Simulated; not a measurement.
# Sc_Sr in SrO (Fm-3m), charge −1

One charge state (−1) of a substitutional impurity in SrO (Fm-3m), run in a cell of 54 host atoms with 1 Sr taken out and 1 Sc put in.

Calculated with an electronic-structure code; plane-wave PAW DFT, r2SCAN; relaxation and single points of a defect supercell at fixed charge in a uniform background.

## 1. Starting point

The cell holds 54 atoms: 26 Sr, 27 O and 1 Sc. Its edges and angles: a = 10.947 Å, b = 10.947 Å, c = 10.947 Å, α = 60.0°, β = 60.0°, γ = 60.0°. It derives from SrO (space group Fm-3m). Nearest the centre at fractional (0.500, 0.500, 0.500): Sc27 at 0.00 Å, O30 at 2.58 Å, O36 at 2.58 Å, O52 at 2.58 Å, O48 at 2.58 Å, O46 at 2.58 Å, O34 at 2.58 Å, Sr11 at 3.65 Å. The cell carries charge −1.

Known beforehand: the electronic dielectric constant, 3.86, and the static one, 21.43, computed on the host (DFPT, PBEsol, on the r2SCAN cell), and a cell off the functional's own equilibrium shifts the ionic part.

The cell's shortest repeat is 10.9 Å.

The run is spin-polarised, with the moment locked to 2 μB.

## 2. Relaxing the atoms, r2SCAN

Random displacements of about 0.05 Å break the site symmetry at the start, so that the relaxation can reach a distorted minimum if there is one. Forces are taken at one point at (¼, ¼, ¼). The cell holds 1 electron more than the neutral one, with a uniform background that keeps it neutral on the whole. The moment is locked at 2 μB to get this spin state; other moments, where tried, are runs of their own.

qm1_M2.relax/input.yaml reads:

```yaml
crystal:
  lattice:
    - [0.0, 7.74040792, 7.74040792]
    - [7.74040792, 0.0, 7.74040792]
    - [7.74040792, 7.74040792, 0.0]
  atoms:
    - { symbol: Sr, position: [0.16666667, 0.16666667, 0.16666667] }
    - { symbol: O, position: [0.0, 0.0, 0.0] }
    - { symbol: Sr, position: [0.16666667, 0.16666667, 0.5] }
    - { symbol: O, position: [0.0, 0.0, 0.33333333] }
    - { symbol: Sr, position: [0.16666667, 0.16666667, 0.83333333] }
    - { symbol: O, position: [0.0, 0.0, 0.66666667] }
    - { symbol: Sr, position: [0.16666667, 0.5, 0.16666667] }
    - { symbol: O, position: [0.0, 0.33333333, 0.0] }
    - { symbol: Sr, position: [0.16666667, 0.5, 0.5] }
    - { symbol: O, position: [0.0, 0.33333333, 0.33333333] }
    - { symbol: Sr, position: [0.16666667, 0.5, 0.83333333] }
    - { symbol: O, position: [0.0, 0.33333333, 0.66666667] }
    - { symbol: Sr, position: [0.16666667, 0.83333333, 0.16666667] }
    - { symbol: O, position: [0.0, 0.66666667, 0.0] }
    - { symbol: Sr, position: [0.16666667, 0.83333333, 0.5] }
    - { symbol: O, position: [0.0, 0.66666667, 0.33333333] }
    - { symbol: Sr, position: [0.16666667, 0.83333333, 0.83333333] }
    - { symbol: O, position: [0.0, 0.66666667, 0.66666667] }
    - { symbol: Sr, position: [0.5, 0.16666667, 0.16666667] }
    - { symbol: O, position: [0.33333333, 0.0, 0.0] }
    - { symbol: Sr, position: [0.5, 0.16666667, 0.5] }
    - { symbol: O, position: [0.33333333, 0.0, 0.33333333] }
    - { symbol: Sr, position: [0.5, 0.16666667, 0.83333333] }
    - { symbol: O, position: [0.33333333, 0.0, 0.66666667] }
    - { symbol: Sr, position: [0.5, 0.5, 0.16666667] }
    - { symbol: O, position: [0.33333333, 0.33333333, 0.0] }
    - { symbol: Sc, position: [0.5, 0.5, 0.5], spin: 2.0 }
    - { symbol: O, position: [0.33333333, 0.33333333, 0.33333333] }
    - { symbol: Sr, position: [0.5, 0.5, 0.83333333] }
    - { symbol: O, position: [0.33333333, 0.33333333, 0.66666667] }
    - { symbol: Sr, position: [0.5, 0.83333333, 0.16666667] }
    - { symbol: O, position: [0.33333333, 0.66666667, 0.0] }
    - { symbol: Sr, position: [0.5, 0.83333333, 0.5] }
    - { symbol: O, position: [0.33333333, 0.66666667, 0.33333333] }
    - { symbol: Sr, position: [0.5, 0.83333333, 0.83333333] }
    - { symbol: O, position: [0.33333333, 0.66666667, 0.66666667] }
    - { symbol: Sr, position: [0.83333333, 0.16666667, 0.16666667] }
    - { symbol: O, position: [0.66666667, 0.0, 0.0] }
    - { symbol: Sr, position: [0.83333333, 0.16666667, 0.5] }
    - { symbol: O, position: [0.66666667, 0.0, 0.33333333] }
    - { symbol: Sr, position: [0.83333333, 0.16666667, 0.83333333] }
    - { symbol: O, position: [0.66666667, 0.0, 0.66666667] }
    - { symbol: Sr, position: [0.83333333, 0.5, 0.16666667] }
    - { symbol: O, position: [0.66666667, 0.33333333, 0.0] }
    - { symbol: Sr, position: [0.83333333, 0.5, 0.5] }
    - { symbol: O, position: [0.66666667, 0.33333333, 0.33333333] }
    - { symbol: Sr, position: [0.83333333, 0.5, 0.83333333] }
    - { symbol: O, position: [0.66666667, 0.33333333, 0.66666667] }
    - { symbol: Sr, position: [0.83333333, 0.83333333, 0.16666667] }
    - { symbol: O, position: [0.66666667, 0.66666667, 0.0] }
    - { symbol: Sr, position: [0.83333333, 0.83333333, 0.5] }
    - { symbol: O, position: [0.66666667, 0.66666667, 0.33333333] }
    - { symbol: Sr, position: [0.83333333, 0.83333333, 0.83333333] }
    - { symbol: O, position: [0.66666667, 0.66666667, 0.66666667] }
  host:
    repeats: [3, 3, 3]
    atoms:
      - { symbol: Sr, position: [0.5, 0.5, 0.5] }
      - { symbol: O, position: [0.0, 0.0, 0.0] }
total_charge: -1
basis:
  ecutwfc: 500
  xc_grid: 2
hamiltonian:
  xc: r2scan
  pseudopotentials: { kind: paw, paw: { folder: soft_1 } }
kpoints:
  mp_grid: { grid: [1, 1, 1], shift: [0.25, 0.25, 0.25] }
magnetization:
  spin_polarized: true
  initial_magnetization: 2
  spin_locking: { lock_magnetization: hard }
scf:
  occupations: { method: fixed }
  max_iter: 100
output:
  forces: true
  charged_corrections:
    epsilon: 3.86
    static_epsilon: 21.43
    defect_position: [0.5, 0.5, 0.5]
relax:
  f_tol: 0.02
  max_steps: 80
  random_displacement: { amplitude: 0.05, seed: 7681 }
checkpoint:
  write: "../qm1_M2.relax.run"
  compress: false
  write_wavefunctions: true
  write_every: 100000
```

The run is started by

```sh
> dft run input.yaml --threads 4 --pin off --max-ram 15073MiB --backend cpu --events-out ev --progress --plain --runs-dir out
```

Numbers of over 12 decimals in the logs are rounded to 6 here.

The program printed:

```text
[... repeated set-up lines and file paths are left out, and long positions are rounded to six places ...]
Warning: This run holds its total moment fixed (magnetization.spin_locking.lock_magnetization: hard) and mixes its density by anderson or broyden (scf.mixing.algorithm, typed or taken by auto). [...]
Engine: dft, x86_64-unknown-linux-gnu
Pseudopotentials: kind: paw
Pseudopotential: Sr, paw, valence charge 10, recommended cutoff 500 eV (meta_gga), soft_1/Sr.paw
Pseudopotential: O, paw, valence charge 6, recommended cutoff 500 eV (meta_gga), soft_1/O.paw
Pseudopotential: Sc, paw, valence charge 11, recommended cutoff 500 eV (meta_gga), soft_1/Sc.paw
Functional definition: r2SCAN
  parameter k0 = 0.174
  parameter k1 = 0.065
  parameter a1 = 4.9479
  exchange = r2scan_x(k0 = k0, k1 = k1, a1 = a1)
  correlation = r2scan_c
Crystal: 54 atoms, lattice volume = 927.516 Å³
Basis set: ecut = 500 eV, 23505 PW (Γ), exchange–correlation on 160×160×160 points (8 copies of the dense FFT grid, shifted against one another)
Bands: 272, of which v1, the nominal top of the filled ones, is band 217 counted from 1 (216 counted from 0)
Symmetry: 1 space group operations
k-points: 1
Non-local potential: Sr, projectors of the file, l = 0: 3, l = 1: 2, l = 2: 2
Non-local potential: O, projectors of the file, l = 0: 2, l = 1: 2, l = 2: 1
Non-local potential: Sc, projectors of the file, l = 0: 3, l = 1: 2, l = 2: 3, l = 3: 1
PAW form: soft (Blöchl's): semilocal exchange-correlation on the pseudo side does not see the compensation charge
PAW frozen core: Sr, regenerated for the run's functional (the file was generated under x = pbe(κ = 0.804, μ = 0.219515), c = pbe(β = 0.066725))
PAW frozen core: O, regenerated for the run's functional (the file was generated under x = pbe(κ = 0.804, μ = 0.219515), c = pbe(β = 0.066725))
PAW frozen core: Sc, regenerated for the run's functional (the file was generated under x = pbe(κ = 0.804, μ = 0.219515), c = pbe(β = 0.066725))
PAW one-centre angular grid: Sr, 302 points (default); XC on 160 Gauss nodes
PAW one-centre angular grid: O, 302 points (default); XC on 160 Gauss nodes
PAW one-centre angular grid: Sc, 590 points (default); XC on 224 Gauss nodes
Initial density: superposition of atomic densities (chi_scale 0.1, normalization cell, long waves kept (reshape's long-wave potential 0.10 eV rms))
Starting moments: Σ|m| = 2 μB on 1 of 54 sites
Initial wavefunctions: pseudopotential atomic-orbital guess
Functional: x = r2scan, c = r2scan; τ floored in thin density (d = 2e-4 eV/Å³)
SCF iter   1: F=—  HF=-110004.347556 eV  |F-HF|=—  |Δ(HF+E_count)|=         —  Δρ=4.39e-2 (↑4.39e-2 ↓4.13e-2)  dr2=5.19e1  dr2_τ=5.37e-1  dr2_m=2.07e0  M=2.000 μB ∫|m|=2.254 μB  β_m=1.20  ethr=3.10e-3  ⟨swp⟩=17.0  Hψ=2937  notcnv=0  defer=103
preconditioner: auto → Resta (q_TF=auto, 2.404 Å⁻¹)  ε∞=3.3  [insulator: Δε(μ)=0.038 eV  Ē_g=15.668 eV  n_scr=228 (ndim 8)  ℏωp=23.6 eV  f_vac=0.000  ε∞_Penn≈3.3]
spin=Collinear: Resta preconditioning applied to the charge; magnetization (m = ρ↑ − ρ↓) channel mixes plain (no charge-response kernel on spin).
SCF iter   2: F=—  HF=-109999.900479 eV  |F-HF|=—  |Δ(HF+E_count)|=    4.45e0  Δρ=1.69e-2 (↑1.69e-2 ↓1.64e-2)  dr2=9.29e0  dr2_τ=2.04e-1  dr2_m=2.51e-1  M=2.000 μB ∫|m|=2.379 μB  β_m=1.20  ethr=3.10e-3  ⟨swp⟩=6.5  Hψ=1160  notcnv=0  defer=104  κ⁻¹=1.0e0(r=1)
SCF iter   3: F=—  HF=-110001.469887 eV  |F-HF|=—  |Δ(HF+E_count)|=    1.57e0  Δρ=1.36e-2 (↑1.36e-2 ↓1.04e-2)  dr2=6.28e0  dr2_τ=5.64e-2  dr2_m=8.90e-2  M=2.000 μB ∫|m|=2.291 μB  β_m=1.20  ethr=2.14e-3  ⟨swp⟩=4.0  Hψ=917  notcnv=0  defer=103  κ⁻¹=8.7e-2(r=2)
SCF iter   4: F=—  HF=-110001.914902 eV  |F-HF|=—  |Δ(HF+E_count)|=   4.45e-1  Δρ=9.02e-3 (↑8.32e-3 ↓9.02e-3)  dr2=2.93e0  dr2_τ=2.49e-2  dr2_m=4.59e-2  M=2.000 μB ∫|m|=2.211 μB  β_m=1.20  ethr=1.45e-3  ⟨swp⟩=5.0  Hψ=1197  notcnv=0  defer=104  κ⁻¹=3.2e-2(r=3)
SCF iter   5: F=—  HF=-110002.838464 eV  |F-HF|=—  |Δ(HF+E_count)|=   9.24e-1  Δρ=8.34e-3 (↑8.34e-3 ↓4.46e-3)  dr2=2.89e0  dr2_τ=2.36e-2  dr2_m=9.08e-2  M=2.000 μB ∫|m|=2.229 μB  β_m=1.20  ethr=6.76e-4  ⟨swp⟩=5.0  Hψ=1059  notcnv=0  defer=103  κ⁻¹=5.7e-3(r=4)
SCF iter   6: F=—  HF=-110002.879163 eV  |F-HF|=—  |Δ(HF+E_count)|=   4.07e-2  Δρ=2.12e-3 (↑2.12e-3 ↓1.93e-3)  dr2=1.24e-1  dr2_τ=1.88e-3  dr2_m=4.07e-3  M=2.000 μB ∫|m|=2.214 μB  β_m=1.20  ethr=6.65e-4  ⟨swp⟩=6.5  Hψ=869  notcnv=0  defer=104  κ⁻¹=1.9e-3(r=5)
SCF iter   7: F=—  HF=-110002.912897 eV  |F-HF|=—  |Δ(HF+E_count)|=   3.37e-2  Δρ=2.12e-3 (↑2.12e-3 ↓1.25e-3)  dr2=1.63e-1  dr2_τ=1.58e-3  dr2_m=7.40e-3  M=2.000 μB ∫|m|=2.234 μB  β_m=1.20  ethr=2.86e-5  ⟨swp⟩=6.5  Hψ=943  notcnv=0  defer=106  κ⁻¹=3.1e-4(r=6)
SCF iter   8: F=—  HF=-110002.919206 eV  |F-HF|=—  |Δ(HF+E_count)|=   6.31e-3  Δρ=1.57e-3 (↑1.57e-3 ↓7.67e-4)  dr2=5.91e-2  dr2_τ=6.46e-4  dr2_m=3.49e-3  M=2.000 μB ∫|m|=2.239 μB  β_m=1.20  ethr=2.86e-5  ⟨swp⟩=8.5  Hψ=982  notcnv=0  defer=106  κ⁻¹=2.1e-4(r=7)
SCF iter   9: F=—  HF=-110002.921853 eV  |F-HF|=—  |Δ(HF+E_count)|=   2.65e-3  Δρ=1.85e-4 (↑1.85e-4 ↓1.82e-4)  dr2=9.00e-4  dr2_τ=1.58e-5  dr2_m=1.57e-5  M=2.000 μB ∫|m|=2.240 μB  β_m=1.20  ethr=1.36e-5  ⟨swp⟩=5.5  Hψ=902  notcnv=0  defer=106  κ⁻¹=2.3e-5(r=8)
SCF iter  10: F=—  HF=-110002.923832 eV  |F-HF|=—  |Δ(HF+E_count)|=   1.98e-3  Δρ=1.38e-4 (↑1.38e-4 ↓1.26e-4)  dr2=3.59e-4  dr2_τ=7.65e-6  dr2_m=5.39e-6  M=2.000 μB ∫|m|=2.237 μB  β_m=1.20  ethr=2.07e-7  ⟨swp⟩=3.0  Hψ=768  notcnv=0  defer=106  κ⁻¹=8.1e-6(r=8)
SCF iter  11: F=—  HF=-110002.924018 eV  |F-HF|=—  |Δ(HF+E_count)|=   1.86e-4  Δρ=1.01e-4 (↑1.01e-4 ↓4.97e-5)  dr2=2.56e-4  dr2_τ=3.08e-6  dr2_m=1.95e-5  M=2.000 μB ∫|m|=2.236 μB  β_m=1.20  ethr=8.26e-8  ⟨swp⟩=3.0  Hψ=890  notcnv=0  defer=106  κ⁻¹=4.5e-6(r=8)
SCF iter  12: F=—  HF=-110002.924033 eV  |F-HF|=—  |Δ(HF+E_count)|=   1.48e-5  Δρ=3.23e-5 (↑3.23e-5 ↓2.16e-5)  dr2=3.22e-5  dr2_τ=3.89e-7  dr2_m=1.61e-6  M=2.000 μB ∫|m|=2.236 μB  β_m=1.20  ethr=5.89e-8  ⟨swp⟩=3.0  Hψ=868  notcnv=0  defer=106  κ⁻¹=1.7e-6(r=8)
SCF iter  13: F=—  HF=-110002.924036 eV  |F-HF|=—  |Δ(HF+E_count)|=   3.40e-6  Δρ=1.82e-5 (↑1.82e-5 ↓1.12e-5)  dr2=1.09e-5  dr2_τ=1.15e-7  dr2_m=4.53e-7  M=2.000 μB ∫|m|=2.236 μB  β_m=1.20  ethr=2.30e-9  ⟨swp⟩=5.5  Hψ=1446  notcnv=0  κ⁻¹=3.8e-7(r=8)
SCF iter  14: F=-110002.924037 eV  HF=-110002.924038 eV  |F-HF|=2.19e-7  |Δ(HF+E_count)|=   1.19e-6  Δρ=6.01e-6 (↑6.01e-6 ↓4.34e-6)  dr2=9.32e-7  dr2_τ=1.10e-8  dr2_m=2.70e-8  M=2.000 μB ∫|m|=2.235 μB  ethr=2.30e-9  ⟨swp⟩=5.5  Hψ=1429  notcnv=0
SCF 1 converged in 14 iterations: F = -110002.924037 eV  dr2 = 9.32e-7
[...]
SCF iter   2: F=—  HF=-110003.859761 eV  |F-HF|=—  |Δ(HF+E_count)|=   1.28e-3  Δρ=8.74e-5 (↑8.63e-5 ↓8.74e-5)  dr2=2.38e-4  dr2_τ=3.45e-6  dr2_m=1.22e-7  M=2.000 μB ∫|m|=2.293 μB  β_m=1.20  ethr=1.65e-7  ⟨swp⟩=2.0  Hψ=1018  notcnv=0  defer=105  κ⁻¹=1.0e0(r=1)
SCF iter   3: F=—  HF=-110003.859730 eV  |F-HF|=—  |Δ(HF+E_count)|=   3.11e-5  Δρ=5.15e-5 (↑5.15e-5 ↓5.14e-5)  dr2=7.64e-5  dr2_τ=9.30e-7  dr2_m=2.43e-8  M=2.000 μB ∫|m|=2.293 μB  β_m=1.20  ethr=5.48e-8  ⟨swp⟩=2.5  Hψ=769  notcnv=0  defer=103  κ⁻¹=2.6e-2(r=2)
SCF iter   4: F=—  HF=-110003.861449 eV  |F-HF|=—  |Δ(HF+E_count)|=   1.72e-3  Δρ=1.65e-5 (↑1.65e-5 ↓1.65e-5)  dr2=7.19e-6  dr2_τ=1.47e-7  dr2_m=8.54e-9  M=2.000 μB ∫|m|=2.293 μB  β_m=1.20  ethr=1.76e-8  ⟨swp⟩=2.0  Hψ=767  notcnv=0  defer=95  κ⁻¹=2.0e-3(r=3)
SCF iter   5: F=—  HF=-110003.861449 eV  |F-HF|=—  |Δ(HF+E_count)|=   9.39e-7  Δρ=8.51e-6 (↑8.50e-6 ↓8.51e-6)  dr2=2.29e-6  dr2_τ=3.11e-8  dr2_m=9.61e-10  M=2.000 μB ∫|m|=2.293 μB  β_m=1.20  ethr=1.66e-9  ⟨swp⟩=3.0  Hψ=773  notcnv=0  defer=95  κ⁻¹=2.2e-4(r=4)
SCF iter   6: F=—  HF=-110003.861450 eV  |F-HF|=—  |Δ(HF+E_count)|=   1.27e-7  Δρ=2.11e-6 (↑2.10e-6 ↓2.11e-6)  dr2=1.76e-7  dr2_τ=3.17e-9  dr2_m=4.23e-9  M=2.000 μB ∫|m|=2.293 μB  β_m=1.20  ethr=5.28e-10  ⟨swp⟩=2.5  Hψ=770  notcnv=0  defer=95  κ⁻¹=5.1e-5(r=5)
SCF iter   7: F=-110003.861450 eV  HF=-110003.861450 eV  |F-HF|=6.08e-9  |Δ(HF+E_count)|=   4.04e-8  Δρ=1.55e-6 (↑1.55e-6 ↓1.54e-6)  dr2=5.15e-8  dr2_τ=1.10e-9  dr2_m=2.50e-10  M=2.000 μB ∫|m|=2.293 μB  ethr=2.30e-11  ⟨swp⟩=4.5  Hψ=1582  notcnv=0
SCF 9 converged in 7 iterations: F = -110003.861450 eV  dr2 = 5.15e-8
relax step   9: F+E_penalty+E_count = -110003.86144965 eV  Δ(F+E_penalty+E_count) = -5.349e-4 eV  max|allowed force component| = 2.635e-3 eV/Å  Δτ_max = 0.0036 Å  (7 SCF iters, accepted)
NSCF: frozen V_eff on 1 k-points
the band table was solved once a step of the walk had ended and its energy, with any forces and stress, was formed, with the checks that follow a solve (2880 applications of the Hamiltonian). They found nothing against the state; [...]
iter 1 solved again at ethr=1.19e-11 eV; its pass at ethr=3.10e-3 eV (dr2=5.17e-8 eV) is discarded
SCF iter   1: F=—  HF=-110003.861450 eV  |F-HF|=—  |Δ(HF+E_count)|=         —  Δρ=1.55e-6 (↑1.55e-6 ↓1.54e-6)  dr2=5.16e-8  dr2_τ=1.10e-9  dr2_m=2.49e-10  M=2.000 μB ∫|m|=2.293 μB  β_m=1.20  ethr=1.19e-11  ⟨swp⟩=1.0  Hψ=1510  notcnv=0
SCF iter   2: F=-110003.861450 eV  HF=-110003.861450 eV  |F-HF|=8.27e-9  |Δ(HF+E_count)|=   6.69e-9  Δρ=1.12e-6 (↑1.12e-6 ↓1.12e-6)  dr2=2.65e-8  dr2_τ=5.51e-10  dr2_m=6.78e-11  M=2.000 μB ∫|m|=2.293 μB  ethr=1.19e-11  ⟨swp⟩=3.0  Hψ=1208  notcnv=0
SCF 10 converged in 2 iterations: F = -110003.861450 eV  dr2 = 2.65e-8
NSCF: frozen V_eff on 1 k-points
the band table was solved once a step of the walk had ended and its energy, with any forces and stress, was formed, with the checks that follow a solve (1926 applications of the Hamiltonian). They found nothing against the state; [...]
SCF converged after 2 iterations
Stability not checked: this state was not tested for a lower state beside it, because the mixer in use, unlike msr1, does not test its closes by its own steps (another_mixer; see scf.mixing.algorithm and scf.lower_state_search)
Magnetization: 2.0000 μB (218.0000 up, 216.0000 down)
Absolute magnetization: 2.2815 μB (∫|ρ↑−ρ↓|, with the PAW one-centre terms)
Spin contamination: 0.0015 ħ² per cell (⟨S²⟩ above its minimum at these occupations)
Per-site moments (μB) at R_I (Å): [(0.012047, 1.062142), (-0.0038048, 1.060841), (0.013319, 1.064259), [... 51 left out ...]
Free energy (F): -110003.861450 eV
Harris-Foulkes:  -110003.861450 eV  (|F-HF|=8.27e-9)
Internal energy: -110003.861450 eV  (E = F + TS)
E sigma→0 (E₀):  -110003.861450 eV
Fermi energy:    11.509952 (↑ 11.509952, ↓ 7.349748) eV
--- Per-component energies (eV) ---
  E_band       = -2054.143860
  E_kinetic    = 10928.221884
  E_local      = -24432.567585  (includes V_loc(G=0)·N_el)
  E_nonlocal   = 7576.920162
  E_hartree    = 6677.319364
  E_xc         = -6349.562108
  E_vxc        = -7397.568496  (∫ρ·V_xc dr)
  E_paw        = -75944.932132  (= ΣΔE_a)
  E_vpaw       = -2509.623964  (= ΣTr[D̂ρ^β])
  E_aug_tail   = 0.007373  (compensation charges beyond the density's cutoff)
  E_vtau       = 425.828485  (kinetic-family band-sum trace: ∫τ·v_τ [+ j·A + Jᵃ·Aᵃ] dr)
  E_ewald      = -28454.370566
  E_core_change = -4.897843  (= ΣΔE_core)
  E_smearing   = -0.000000  (= −TS)
  E_closure    = -0.000000  (closes the sum)
  E_deformation_potential = -18.443174  (in the stress; not in F)
  Σ components = -110003.861450   (vs F -110003.861450, Δ=0.00e0)
--- Forces (eV/Å), atoms counted from 1 ---
  atom   1  Sr     0.00090388     0.00004515    -0.00041053
  atom   2  O      0.00052471     0.00046748     0.00049765
  [... 6 atoms left out ...]
  atom   9  Sr    -0.00071147    -0.00038985    -0.00060639
  [... 1 atom left out ...]
  atom  11  Sr     0.00006169    -0.00028275    -0.00054732
  [... 3 atoms left out ...]
  atom  15  Sr    -0.00098522     0.00023610     0.00031091
  [... 11 atoms left out ...]
  atom  27  Sc     0.00012091     0.00222855    -0.00154432
  [... 2 atoms left out ...]
  atom  30  O      0.00013793    -0.00055769     0.00262661
  [... 3 atoms left out ...]
  atom  34  O     -0.00037670    -0.00085306    -0.00017876
  [... 1 atom left out ...]
  atom  36  O     -0.00019695    -0.00001938     0.00025090
  [... 9 atoms left out ...]
  atom  46  O      0.00076083    -0.00020239    -0.00073330
  [... 1 atom left out ...]
  atom  48  O      0.00080859     0.00100011    -0.00009213
  [... 3 atoms left out ...]
  atom  52  O      0.00071937     0.00069318    -0.00003530
  [... 2 atoms left out ...]
  max |Σ_I F_I| component: 1.13e-2 eV/Å
--- Charged-cell corrections in eV (Makov–Payne, q = -1.000 e, ε = 21.430) ---
  F (periodic)     = -110003.861450  (uncorrected; the corrections below are reported, never added to it)
  E_corr1          = +0.099502  (monopole, q²α_M/2εL)
  F Makov-Payne    = -110003.761948  (F + E_corr1; no measured alignment; for a localised charge, not one spread in a band: unchecked)
  no potential alignment in this run, which stands beside a crystal: run the host's input off dft write-host-input, and read the two finished runs by dft place-levels (neither reads a slab, a wire or a sheet, whose cell leaves a vacuum)
--- Band table (eV) ---
  k-point 0 ↑: bands = ["-41.9145", "-26.0802", "-26.0302", "-26.0294", [... 264 left out ...] "15.2960", "15.4748", "15.4882", "15.4886"]
  k-point 0 ↓: bands = ["-41.7047", "-26.0531", "-26.0033", "-26.0024", [... 264 left out ...] "15.3488", "15.5255", "15.5534", "15.5539"]
--- Relaxed structure (9 steps of the walk, 7 accepted, 0 SCFs on fresh bases) ---
  F+E_penalty+E_count = -110003.86144965 eV   max|allowed force component| = 2.635e-3 eV/Å
  atoms:
    - { symbol: Sr, position: [0.167120, 0.166566, 0.166356] }
    - { symbol: O, position: [0.000281, -0.000245, -0.000383] }
    [... 6 atoms left out ...]
    - { symbol: Sr, position: [0.169656, 0.500315, 0.500161] }
    [... 1 atom left out ...]
    - { symbol: Sr, position: [0.170381, 0.499772, 0.829513] }
    [... 3 atoms left out ...]
    - { symbol: Sr, position: [0.170336, 0.829727, 0.499616] }
    [... 11 atoms left out ...]
    - { symbol: Sc, position: [0.500320, 0.499861, 0.499486] }
    [... 2 atoms left out ...]
    - { symbol: O, position: [0.352080, 0.351555, 0.647367] }
    [... 3 atoms left out ...]
    - { symbol: O, position: [0.352233, 0.647415, 0.351515] }
    [... 1 atom left out ...]
    - { symbol: O, position: [0.352611, 0.647899, 0.647692] }
    [... 9 atoms left out ...]
    - { symbol: O, position: [0.647985, 0.351670, 0.351449] }
    [... 1 atom left out ...]
    - { symbol: O, position: [0.648403, 0.352109, 0.647661] }
    [... 3 atoms left out ...]
    - { symbol: O, position: [0.648377, 0.647865, 0.351918] }
    [... 2 atoms left out ...]
```

Wall time 3.7 min (4 threads of Intel Xeon 6975P-C (Granite Rapids), shared host); peak memory 4 GiB; 14 min of CPU time.

The steps of the relaxation:

```csv
step,energy less that of the first step (eV),largest force component (eV/Å)
1,0.0000,0.7398
2,0.5223,1.4362
3,-0.6374,0.3810
4,-0.8000,0.2616
5,-0.9063,0.1506
6,-0.9363,0.0335
7,-0.9369,0.0258
8,-0.9367,0.0298
9,-0.9374,0.0026
```

Relaxation steps 2, 8 were tried and not accepted.

The atoms that moved most (Å, from the sites as typed, ahead of the random displacement, the mean shift of all atoms taken out):

```csv
atom,dx,dy,dz,length
O34,-0.003,0.288,-0.003,0.288
O52,0.003,0.003,-0.288,0.288
O48,0.003,-0.288,0.003,0.288
O46,0.287,-0.003,-0.003,0.287
O36,-0.287,0.003,0.003,0.287
O30,-0.003,-0.003,0.286,0.286
Sr23,0.000,-0.027,0.026,0.038
Sr11,-0.026,0.000,0.026,0.037
```

The largest force component ends at 0.0026 eV/Å, within the tolerance of 0.02 eV/Å. The energy fell by 0.94 eV, counted from the randomly displaced start.

Neighbours of Sc27 at the end:

```csv
atom,distance (Å)
O34,2.292
O52,2.292
O46,2.293
O36,2.293
O48,2.293
O30,2.295
Sr31,3.611
Sr43,3.611
Sr15,3.612
Sr11,3.612
Sr39,3.612
Sr23,3.612
Sr33,3.613
Sr45,3.613
Sr25,3.613
Sr9,3.613
```

(Continued in part 2 of 2.)

[Logs are printed without paths, hosts, clocks, repeated set-up lines and the standing remarks that a program may print on its own settings, such as how far it seeks lower states.]

[Hosts, paths, dates, database ids (printed as entryN), source tags and the programs' standing remarks are cut or masked in the printed files.]

[A defect's name tells the site on which it was built; relaxed atoms can leave that site.]

[For some hosts the program warned that the k-mesh of the response run may be too coarse for force constants and the static dielectric constant; such warnings are not shown here.]
